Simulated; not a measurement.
# MgFeSiO4: parallel and opposed starts

Wanted: the moments of MgFeSiO4 and the energy of each order that was tried.

Program: an electronic-structure code. Level of theory: PBEsol with U = 4.5 eV on Fe d; plane-wave spin-polarised DFT, collinear, default PAW files, self-consistent single point. Results are calculated unless marked as measured.

Most raw output is cut from this account.

In doubt: warnings of the run leave room for a lower electronic state (step 2), so energies may not be the lowest and differences between runs may mislead.

## 1. The structure

It takes space group Pnma (No. 62, orthorhombic). The conventional cell has a = 10.516 Å, b = 6.145 Å, c = 4.818 Å, α = 90.00°, β = 90.00°, γ = 90.00°. Nearest to Mg lie 6 O at 2.09 to 2.19 Å. Nearest to Fe lie 6 O at 2.11 to 2.29 Å. Nearest to Si lie 4 O at 1.63 to 1.67 Å. Nearest to O lie 1 Si at 1.63 Å and 2 Mg at 2.12 Å and 1 Fe at 2.28 Å. Nearest to O lie 1 Si at 1.67 Å and 2 Mg at 2.09 Å and 1 Fe at 2.15 Å. Nearest to O lie 1 Si at 1.66 Å and 2 Fe at 2.11 to 2.29 Å and 1 Mg at 2.19 Å. Farther neighbours and most contacts between anions are not listed.

## 2. Start 1: ferro ++++

The density is converged from the given moments; the state reached depends on that start.

All moments start parallel, the simplest order.

File input.yaml:

```yaml
crystal:
  lattice:
    - [6.145307, 0.0, 0.0]
    - [0.0, 4.818199, 0.0]
    - [0.0, 0.0, 10.516278]
  atoms:
    - { symbol: Mg, position: [0.7499965, 0.2499705, 0.5] }
    - { symbol: Mg, position: [0.2500035, 0.7500295, 0.0] }
    - { symbol: Mg, position: [0.2500035, 0.2499705, 0.5] }
    - { symbol: Mg, position: [0.7499965, 0.7500295, 0.0] }
    - { symbol: Fe, position: [0.0, 0.2620295, 0.221733], spin: 4.0 }
    - { symbol: Fe, position: [0.0, 0.7379705, 0.721733], spin: 4.0 }
    - { symbol: Fe, position: [0.5, 0.2379455, 0.778234], spin: 4.0 }
    - { symbol: Fe, position: [0.5, 0.7620545, 0.278234], spin: 4.0 }
[... 16 atom lines left out ...]
    - { symbol: O, position: [0.7848295, 0.9674385, 0.337975] }
    - { symbol: O, position: [0.2151705, 0.0325615, 0.837975] }
    - { symbol: O, position: [0.2848305, 0.5325125, 0.662028] }
    - { symbol: O, position: [0.7151695, 0.4674875, 0.162028] }
magnetization:
  spin_polarized: true
kpoints:
  mp_grid: { grid: [6, 6, 4] }
hamiltonian:
  xc: pbesol
  hubbard:
    sites: [{ species: Fe, l: d, u_eff: 4.5 }]
    projectors: ortho-atomic
scf:
  occupations: { method: fermi_dirac, width: 0.1 }
checkpoint:
  write: ground.run
  compress: false
  write_wavefunctions: false
  write_every: 100000
```

On the command line:

```bash
$ dft run input.yaml --threads 16 --pin off --max-ram 30720MiB --backend cpu --events-out ev --progress --plain --runs-dir out
```

Wall time 3 min (16 threads of Arm Neoverse V2, shared host); peak memory 13 GiB; 47 min of CPU time.

Site moment by element, in μB:

| element | atoms | mean | spread (r.m.s.) | least | largest |
| --- | --- | --- | --- | --- | --- |
| Mg | 4 | 0.00 | 0.00 | 0.00 | 0.00 |
| Fe | 4 | 3.46 | 0.00 | 3.46 | 3.46 |
| Si | 4 | 0.00 | 0.00 | 0.00 | 0.00 |
| O | 16 | 0.03 | 0.01 | 0.02 | 0.04 |

The atoms farthest from the mean of their element:

| atom | x, y, z (Å) | site moment (μB) |
| --- | --- | --- |
| O16 | 0.00, 2.48, 9.60 | 0.02 |
| O15 | 0.00, 2.33, 4.34 | 0.02 |
| O14 | 3.07, 4.74, 0.92 | 0.02 |
| O13 | 3.07, 0.07, 6.17 | 0.02 |
| O22 | 1.75, 2.25, 1.70 | 0.04 |
| O21 | 4.39, 2.57, 6.96 | 0.04 |
| O27 | 1.75, 2.57, 6.96 | 0.04 |
| O28 | 4.39, 2.25, 1.70 | 0.04 |

The run ends ferromagnetic, with moments up to 3.46 μB.

## 3. Run 2 (antiferro ++−−)

Now an order with opposed moments, at the same cutoff and smearing.

The shells start from the occupation matrices of the lowest run so far, in the hope that the orders share one orbital state.

input.yaml, as its differences from that of step 2:

```diff
@@ -12,4 +12,4 @@
     - { symbol: Fe, position: [0.0, 0.7379705, 0.721733], spin: 4.0 }
-    - { symbol: Fe, position: [0.5, 0.2379455, 0.778234], spin: 4.0 }
-    - { symbol: Fe, position: [0.5, 0.7620545, 0.278234], spin: 4.0 }
+    - { symbol: Fe, position: [0.5, 0.2379455, 0.778234], spin: -4.0 }
+    - { symbol: Fe, position: [0.5, 0.7620545, 0.278234], spin: -4.0 }
     - { symbol: Si, position: [0.5, 0.6769095, 0.593478] }
@@ -41,3 +41,64 @@
   hubbard:
-    sites: [{ species: Fe, l: d, u_eff: 4.5 }]
+    occupation_matrices:
+      a4_more:
+        matrix:
+          - [0.9973, 0.0, 0.0005, 0.0, 0.0]
+          - [0.0, 0.9975, 0.0, 0.0, -0.0008]
+          - [0.0005, 0.0, 0.9973, -0.0005, 0.0]
+          - [0.0, 0.0, -0.0005, 0.9975, 0.0]
+          - [0.0, -0.0008, 0.0, 0.0, 0.9967]
+      a4_less:
+        matrix:
+          - [0.6032, 0.0, 0.2077, 0.3933, 0.0]
+          - [0.0, 0.057, 0.0, 0.0, 0.037]
+          - [0.2077, 0.0, 0.1641, 0.1956, 0.0]
+          - [0.3933, 0.0, 0.1956, 0.3586, 0.0]
+          - [0.0, 0.037, 0.0, 0.0, 0.073]
+      a5_more:
+        matrix:
+          - [0.9973, 0.0, -0.0005, 0.0, 0.0]
+          - [0.0, 0.9975, 0.0, 0.0, 0.0008]
+          - [-0.0005, 0.0, 0.9973, 0.0005, 0.0]
+          - [0.0, 0.0, 0.0005, 0.9975, 0.0]
+          - [0.0, 0.0008, 0.0, 0.0, 0.9967]
+      a5_less:
+        matrix:
+          - [0.6032, 0.0, -0.2077, 0.3933, 0.0]
+          - [0.0, 0.057, 0.0, 0.0, -0.037]
+          - [-0.2077, 0.0, 0.1641, -0.1956, 0.0]
+          - [0.3933, 0.0, -0.1956, 0.3586, 0.0]
+          - [0.0, -0.037, 0.0, 0.0, 0.073]
+      a6_more:
+        matrix:
+          - [0.9973, 0.0, 0.0005, 0.0, 0.0]
+          - [0.0, 0.9975, 0.0, 0.0, -0.0008]
+          - [0.0005, 0.0, 0.9973, -0.0005, 0.0]
+          - [0.0, 0.0, -0.0005, 0.9975, 0.0]
+          - [0.0, -0.0008, 0.0, 0.0, 0.9967]
+      a6_less:
+        matrix:
+          - [0.6033, 0.0, 0.2077, 0.3932, 0.0]
+          - [0.0, 0.0571, 0.0, 0.0, 0.037]
+          - [0.2077, 0.0, 0.1641, 0.1956, 0.0]
+          - [0.3932, 0.0, 0.1956, 0.3586, 0.0]
+          - [0.0, 0.037, 0.0, 0.0, 0.073]
+      a7_more:
+        matrix:
+          - [0.9973, 0.0, -0.0005, 0.0, 0.0]
+          - [0.0, 0.9975, 0.0, 0.0, 0.0008]
+          - [-0.0005, 0.0, 0.9973, 0.0005, 0.0]
+          - [0.0, 0.0, 0.0005, 0.9975, 0.0]
+          - [0.0, 0.0008, 0.0, 0.0, 0.9967]
+      a7_less:
+        matrix:
+          - [0.6033, 0.0, -0.2077, 0.3932, 0.0]
+          - [0.0, 0.0571, 0.0, 0.0, -0.037]
+          - [-0.2077, 0.0, 0.1641, -0.1956, 0.0]
+          - [0.3932, 0.0, -0.1956, 0.3586, 0.0]
+          - [0.0, -0.037, 0.0, 0.0, 0.073]
+    sites:
+      - { site: 4, l: d, u_eff: 4.5, starting_ns: [{ spin: up, occupation_matrix: a4_more }, { spin: down, occupation_matrix: a4_less }] }
+      - { site: 5, l: d, u_eff: 4.5, starting_ns: [{ spin: up, occupation_matrix: a5_more }, { spin: down, occupation_matrix: a5_less }] }
+      - { site: 6, l: d, u_eff: 4.5, starting_ns: [{ spin: up, occupation_matrix: a6_less }, { spin: down, occupation_matrix: a6_more }] }
+      - { site: 7, l: d, u_eff: 4.5, starting_ns: [{ spin: up, occupation_matrix: a7_less }, { spin: down, occupation_matrix: a7_more }] }
     projectors: ortho-atomic
@@ -45,2 +106,3 @@
   occupations: { method: fermi_dirac, width: 0.1 }
+  lower_state_search: "off"
 checkpoint:
```

Wall time 62 s (16 threads); peak memory 5.7 GiB.

Site moment by element, in μB:

| element | atoms | mean | spread (r.m.s.) | least | largest |
| --- | --- | --- | --- | --- | --- |
| Mg | 4 | 0.00 | 0.00 | 0.00 | 0.00 |
| Fe | 4 | 0.00 | 3.45 | -3.45 | 3.45 |
| Si | 4 | 0.00 | 0.00 | 0.00 | 0.00 |
| O | 16 | 0.00 | 0.01 | -0.02 | 0.02 |

The atoms farthest from the mean of their element:

| atom | x, y, z (Å) | site moment (μB) |
| --- | --- | --- |
| Fe5 | 0.00, 1.26, 2.33 | 3.45 |
| Fe6 | 0.00, 3.56, 7.59 | 3.45 |
| Fe7 | 3.07, 1.15, 8.18 | -3.45 |
| Fe8 | 3.07, 3.67, 2.93 | -3.45 |
| O19 | 0.00, 0.11, 0.52 | 0.02 |
| O20 | 0.00, 4.71, 5.77 | 0.02 |
| O18 | 3.07, 2.52, 4.74 | -0.02 |
| O17 | 3.07, 2.30, 10.00 | -0.02 |

The run ends antiferromagnetic, with moments up to 3.45 μB, 1.85 meV an atom below the first run in free energy.

## 4. Start 3: antiferro +−+−

To compare like with like, the orbital state of the lowest run so far is carried over.

File input.yaml:

```yaml
crystal:
  lattice:
    - [6.145307, 0.0, 0.0]
    - [0.0, 4.818199, 0.0]
    - [0.0, 0.0, 10.516278]
  atoms:
    - { symbol: Mg, position: [0.7499965, 0.2499705, 0.5] }
    - { symbol: Mg, position: [0.2500035, 0.7500295, 0.0] }
    - { symbol: Mg, position: [0.2500035, 0.2499705, 0.5] }
    - { symbol: Mg, position: [0.7499965, 0.7500295, 0.0] }
    - { symbol: Fe, position: [0.0, 0.2620295, 0.221733], spin: 4.0 }
    - { symbol: Fe, position: [0.0, 0.7379705, 0.721733], spin: -4.0 }
    - { symbol: Fe, position: [0.5, 0.2379455, 0.778234], spin: 4.0 }
    - { symbol: Fe, position: [0.5, 0.7620545, 0.278234], spin: -4.0 }
[... 16 atom lines left out ...]
    - { symbol: O, position: [0.7848295, 0.9674385, 0.337975] }
    - { symbol: O, position: [0.2151705, 0.0325615, 0.837975] }
    - { symbol: O, position: [0.2848305, 0.5325125, 0.662028] }
    - { symbol: O, position: [0.7151695, 0.4674875, 0.162028] }
magnetization:
  spin_polarized: true
kpoints:
  mp_grid: { grid: [6, 6, 4] }
hamiltonian:
  xc: pbesol
  hubbard:
    occupation_matrices:
      a4_more:
        matrix:
          - [0.9972, 0.0, 0.0005, -0.0001, 0.0]
          - [0.0, 0.9973, 0.0, 0.0, -0.001]
          - [0.0005, 0.0, 0.997, -0.0006, 0.0]
          - [-0.0001, 0.0, -0.0006, 0.9974, 0.0]
          - [0.0, -0.001, 0.0, 0.0, 0.9965]
      a4_less:
        matrix:
          - [0.5994, 0.0, 0.197, 0.3998, 0.0]
          - [0.0, 0.061, 0.0, 0.0, 0.0381]
          - [0.197, 0.0, 0.1571, 0.1914, 0.0]
          - [0.3998, 0.0, 0.1914, 0.3717, 0.0]
          - [0.0, 0.0381, 0.0, 0.0, 0.0733]
      a5_more:
        matrix:
          - [0.9972, 0.0, -0.0005, -0.0001, 0.0]
          - [0.0, 0.9973, 0.0, 0.0, 0.001]
          - [-0.0005, 0.0, 0.997, 0.0006, 0.0]
          - [-0.0001, 0.0, 0.0006, 0.9974, 0.0]
          - [0.0, 0.001, 0.0, 0.0, 0.9965]
      a5_less:
        matrix:
          - [0.5994, 0.0, -0.197, 0.3998, 0.0]
          - [0.0, 0.061, 0.0, 0.0, -0.0381]
          - [-0.197, 0.0, 0.1571, -0.1914, 0.0]
          - [0.3998, 0.0, -0.1914, 0.3717, 0.0]
          - [0.0, -0.0381, 0.0, 0.0, 0.0733]
      a6_more:
        matrix:
          - [0.9972, 0.0, 0.0005, -0.0001, 0.0]
          - [0.0, 0.9973, 0.0, 0.0, -0.001]
          - [0.0005, 0.0, 0.997, -0.0006, 0.0]
          - [-0.0001, 0.0, -0.0006, 0.9974, 0.0]
          - [0.0, -0.001, 0.0, 0.0, 0.9965]
      a6_less:
        matrix:
          - [0.5995, 0.0, 0.1971, 0.3998, 0.0]
          - [0.0, 0.061, 0.0, 0.0, 0.0381]
          - [0.1971, 0.0, 0.1571, 0.1914, 0.0]
          - [0.3998, 0.0, 0.1914, 0.3717, 0.0]
          - [0.0, 0.0381, 0.0, 0.0, 0.0733]
      a7_more:
        matrix:
          - [0.9972, 0.0, -0.0005, -0.0001, 0.0]
          - [0.0, 0.9973, 0.0, 0.0, 0.001]
          - [-0.0005, 0.0, 0.997, 0.0006, 0.0]
          - [-0.0001, 0.0, 0.0006, 0.9974, 0.0]
          - [0.0, 0.001, 0.0, 0.0, 0.9965]
      a7_less:
        matrix:
          - [0.5995, 0.0, -0.1971, 0.3998, 0.0]
          - [0.0, 0.061, 0.0, 0.0, -0.0381]
          - [-0.1971, 0.0, 0.1571, -0.1914, 0.0]
          - [0.3998, 0.0, -0.1914, 0.3717, 0.0]
          - [0.0, -0.0381, 0.0, 0.0, 0.0733]
    sites:
      - { site: 4, l: d, u_eff: 4.5, starting_ns: [{ spin: up, occupation_matrix: a4_more }, { spin: down, occupation_matrix: a4_less }] }
      - { site: 5, l: d, u_eff: 4.5, starting_ns: [{ spin: up, occupation_matrix: a5_less }, { spin: down, occupation_matrix: a5_more }] }
      - { site: 6, l: d, u_eff: 4.5, starting_ns: [{ spin: up, occupation_matrix: a6_more }, { spin: down, occupation_matrix: a6_less }] }
      - { site: 7, l: d, u_eff: 4.5, starting_ns: [{ spin: up, occupation_matrix: a7_less }, { spin: down, occupation_matrix: a7_more }] }
    projectors: ortho-atomic
scf:
  occupations: { method: fermi_dirac, width: 0.1 }
  lower_state_search: "off"
checkpoint:
  write: ground.run
  compress: false
  write_wavefunctions: false
  write_every: 100000
```

Run time: 57 s. Hardware: 16 threads; peak memory 6.2 GiB; 15 min of CPU time.

Site moment by element, in μB:

| element | atoms | mean | spread (r.m.s.) | least | largest |
| --- | --- | --- | --- | --- | --- |
| Mg | 4 | 0.00 | 0.00 | 0.00 | 0.00 |
| Fe | 4 | 0.00 | 3.46 | -3.46 | 3.46 |
| Si | 4 | 0.00 | 0.00 | 0.00 | 0.00 |
| O | 16 | 0.00 | 0.01 | -0.02 | 0.02 |

The atoms farthest from the mean of their element:

| atom | x, y, z (Å) | site moment (μB) |
| --- | --- | --- |
| Fe5 | 0.00, 1.26, 2.33 | 3.46 |
| Fe6 | 0.00, 3.56, 7.59 | -3.46 |
| Fe7 | 3.07, 1.15, 8.18 | 3.46 |
| Fe8 | 3.07, 3.67, 2.93 | -3.46 |
| O20 | 0.00, 4.71, 5.77 | -0.02 |
| O19 | 0.00, 0.11, 0.52 | 0.02 |
| O17 | 3.07, 2.30, 10.00 | 0.02 |
| O18 | 3.07, 2.52, 4.74 | -0.02 |

The run ends antiferromagnetic, with moments up to 3.46 μB, 1.62 meV an atom below the first run in free energy.

## 5. Run 4 (antiferro +−−+)

To compare like with like, the orbital state of the lowest run so far is carried over.

input.yaml, as its differences from that of step 4:

```diff
@@ -12,4 +12,4 @@
     - { symbol: Fe, position: [0.0, 0.7379705, 0.721733], spin: -4.0 }
-    - { symbol: Fe, position: [0.5, 0.2379455, 0.778234], spin: 4.0 }
-    - { symbol: Fe, position: [0.5, 0.7620545, 0.278234], spin: -4.0 }
+    - { symbol: Fe, position: [0.5, 0.2379455, 0.778234], spin: -4.0 }
+    - { symbol: Fe, position: [0.5, 0.7620545, 0.278234], spin: 4.0 }
     - { symbol: Si, position: [0.5, 0.6769095, 0.593478] }
@@ -101,4 +101,4 @@
       - { site: 5, l: d, u_eff: 4.5, starting_ns: [{ spin: up, occupation_matrix: a5_less }, { spin: down, occupation_matrix: a5_more }] }
-      - { site: 6, l: d, u_eff: 4.5, starting_ns: [{ spin: up, occupation_matrix: a6_more }, { spin: down, occupation_matrix: a6_less }] }
-      - { site: 7, l: d, u_eff: 4.5, starting_ns: [{ spin: up, occupation_matrix: a7_less }, { spin: down, occupation_matrix: a7_more }] }
+      - { site: 6, l: d, u_eff: 4.5, starting_ns: [{ spin: up, occupation_matrix: a6_less }, { spin: down, occupation_matrix: a6_more }] }
+      - { site: 7, l: d, u_eff: 4.5, starting_ns: [{ spin: up, occupation_matrix: a7_more }, { spin: down, occupation_matrix: a7_less }] }
     projectors: ortho-atomic
```

Run time: 81 s. Hardware: 16 threads; peak memory 6.2 GiB.

The run ends antiferromagnetic, with moments up to 3.46 μB, 0.304 meV an atom below the first run in free energy.

## 6. Run 5 (ferri +++−)

To compare like with like, the orbital state of the lowest run so far is carried over.

input.yaml, as its differences from that of step 5:

```diff
@@ -11,5 +11,5 @@
     - { symbol: Fe, position: [0.0, 0.2620295, 0.221733], spin: 4.0 }
-    - { symbol: Fe, position: [0.0, 0.7379705, 0.721733], spin: -4.0 }
-    - { symbol: Fe, position: [0.5, 0.2379455, 0.778234], spin: -4.0 }
-    - { symbol: Fe, position: [0.5, 0.7620545, 0.278234], spin: 4.0 }
+    - { symbol: Fe, position: [0.0, 0.7379705, 0.721733], spin: 4.0 }
+    - { symbol: Fe, position: [0.5, 0.2379455, 0.778234], spin: 4.0 }
+    - { symbol: Fe, position: [0.5, 0.7620545, 0.278234], spin: -4.0 }
     - { symbol: Si, position: [0.5, 0.6769095, 0.593478] }
@@ -100,5 +100,5 @@
       - { site: 4, l: d, u_eff: 4.5, starting_ns: [{ spin: up, occupation_matrix: a4_more }, { spin: down, occupation_matrix: a4_less }] }
-      - { site: 5, l: d, u_eff: 4.5, starting_ns: [{ spin: up, occupation_matrix: a5_less }, { spin: down, occupation_matrix: a5_more }] }
-      - { site: 6, l: d, u_eff: 4.5, starting_ns: [{ spin: up, occupation_matrix: a6_less }, { spin: down, occupation_matrix: a6_more }] }
-      - { site: 7, l: d, u_eff: 4.5, starting_ns: [{ spin: up, occupation_matrix: a7_more }, { spin: down, occupation_matrix: a7_less }] }
+      - { site: 5, l: d, u_eff: 4.5, starting_ns: [{ spin: up, occupation_matrix: a5_more }, { spin: down, occupation_matrix: a5_less }] }
+      - { site: 6, l: d, u_eff: 4.5, starting_ns: [{ spin: up, occupation_matrix: a6_more }, { spin: down, occupation_matrix: a6_less }] }
+      - { site: 7, l: d, u_eff: 4.5, starting_ns: [{ spin: up, occupation_matrix: a7_less }, { spin: down, occupation_matrix: a7_more }] }
     projectors: ortho-atomic
```

The job ended after 75 s (16 threads; peak memory 6.2 GiB).

The run ends ferrimagnetic, with moments up to 3.46 μB, 0.942 meV an atom below the first run in free energy.

## 7. Run 6 (ferro ++++)

The same order again, its shells started from the orbital state of the lowest run.

input.yaml, as its differences from that of step 6:

```diff
@@ -13,3 +13,3 @@
     - { symbol: Fe, position: [0.5, 0.2379455, 0.778234], spin: 4.0 }
-    - { symbol: Fe, position: [0.5, 0.7620545, 0.278234], spin: -4.0 }
+    - { symbol: Fe, position: [0.5, 0.7620545, 0.278234], spin: 4.0 }
     - { symbol: Si, position: [0.5, 0.6769095, 0.593478] }
@@ -102,3 +102,3 @@
       - { site: 6, l: d, u_eff: 4.5, starting_ns: [{ spin: up, occupation_matrix: a6_more }, { spin: down, occupation_matrix: a6_less }] }
-      - { site: 7, l: d, u_eff: 4.5, starting_ns: [{ spin: up, occupation_matrix: a7_less }, { spin: down, occupation_matrix: a7_more }] }
+      - { site: 7, l: d, u_eff: 4.5, starting_ns: [{ spin: up, occupation_matrix: a7_more }, { spin: down, occupation_matrix: a7_less }] }
     projectors: ortho-atomic
```

Run time: 68 s. Hardware: 16 threads; peak memory 5.6 GiB.

The run ends ferromagnetic, with moments up to 3.46 μB.

It ends on the same state as the earlier run of this order.

## 8. Ranking

Lowest of the starts tried; no proof of the ground state. Ranking, by row:

| typed order | final state | order kept | energy over the lowest (meV an atom) | energy (meV a magnetic atom) | largest moment (μB) | net moment (μB a cell) | atoms |
| --- | --- | --- | --- | --- | --- | --- | --- |
| antiferro ++-- | antiferromagnetic | yes | 0 | 0 | 3.454 | 0 | 28 |
| antiferro +-+- | antiferromagnetic | yes | 0.229 | 1.606 | 3.455 | 0 | 28 |
| ferri +++- | ferrimagnetic | yes | 0.905 | 6.335 | 3.463 | 8 | 28 |
| antiferro +--+ | antiferromagnetic | yes | 1.543 | 10.8 | 3.462 | 0 | 28 |
| ferro ++++ | ferromagnetic | yes | 1.847 | 12.93 | 3.463 | 16 | 28 |

## 9. Against a Heisenberg model

Couplings from a run on the lowest state (constrained moments), for some of the shells:

| pair | distance (Å) | mean J (meV) | range within the shell (meV) |
| --- | --- | --- | --- |
| Fe–Fe | 3.95 | -1.48 | 0.045 |
| Fe–Fe | 4.82 | -0.00984 | 0 |
| Fe–Fe | 5.59 | -0.431 | 0 |
| Fe–Fe | 5.74 | -0.0282 | 0 |
| Fe–Fe | 5.83 | -0.0255 | 0 |
| Fe–Fe | 6.15 | -0.200 | 0 |
| Fe–Fe | 6.61 | -0.0399 | 0 |
| Fe–Fe | 7.30 | 3.2e-4 | 0 |

With E = −Σ J e·e over ordered pairs, summed pair by pair out to 11.89 Å, the orders cost (meV a magnetic atom):

| typed order | self-consistent | from the couplings |
| --- | --- | --- |
| antiferro ++-- | 0.0 | 0.0 |
| antiferro +-+- | 1.6 | 1.7 |
| ferri +++- | 6.3 | 6.7 |
| antiferro +--+ | 10.8 | 11.6 |
| ferro ++++ | 12.9 | 13.7 |

## 10. Summary of results

```
lowest state found                : antiferromagnetic (typed antiferro ++−−)
largest site moment in that state : 3.45 μB
net moment a cell in that state   : 0 μB
next state                        : antiferromagnetic, 1.61 meV a magnetic atom higher
```

What this shows: Of the runs that finished, the antiferromagnetic state from the start «antiferro ++−−» lies lowest, with moments up to 3.45 μB, 1.6 meV a magnetic atom below the next, another antiferromagnetic state. The two lowest states lie so close that the mesh, the functional or spin–orbit coupling could swap them. The moments on Fe change by no more than 1 % between the orders, so they keep their size. The couplings rank the orders as the self-consistent runs do; the largest miss is 0.814 meV, on an order at 10.8 meV.

Caveats: Only the starts of this study were tried, which is no proof of the ground state: further patterns and wavevectors are not in the ranking. The cell is a computed entry of a database, at its computed volume; whether it is the phase that this substance takes at low temperature was not checked, so the results belong to this structure alone. The program's own search for lower states was off in the run that this rests on.

[Logs and program files are shortened in this print: banners, set-up blocks, solver, clock and traceback lines can be left out without a mark of their own.]

[Logs are printed without paths, hosts, clocks, repeated set-up lines and the standing remarks that a program may print on its own settings, such as how far it seeks lower states.]

[Hosts, paths, dates, database ids (printed as entryN), source tags and the programs' standing remarks are cut or masked in the printed files.]

[Where a cell is said to come from a database of computed structures, the database is the Materials Project.]
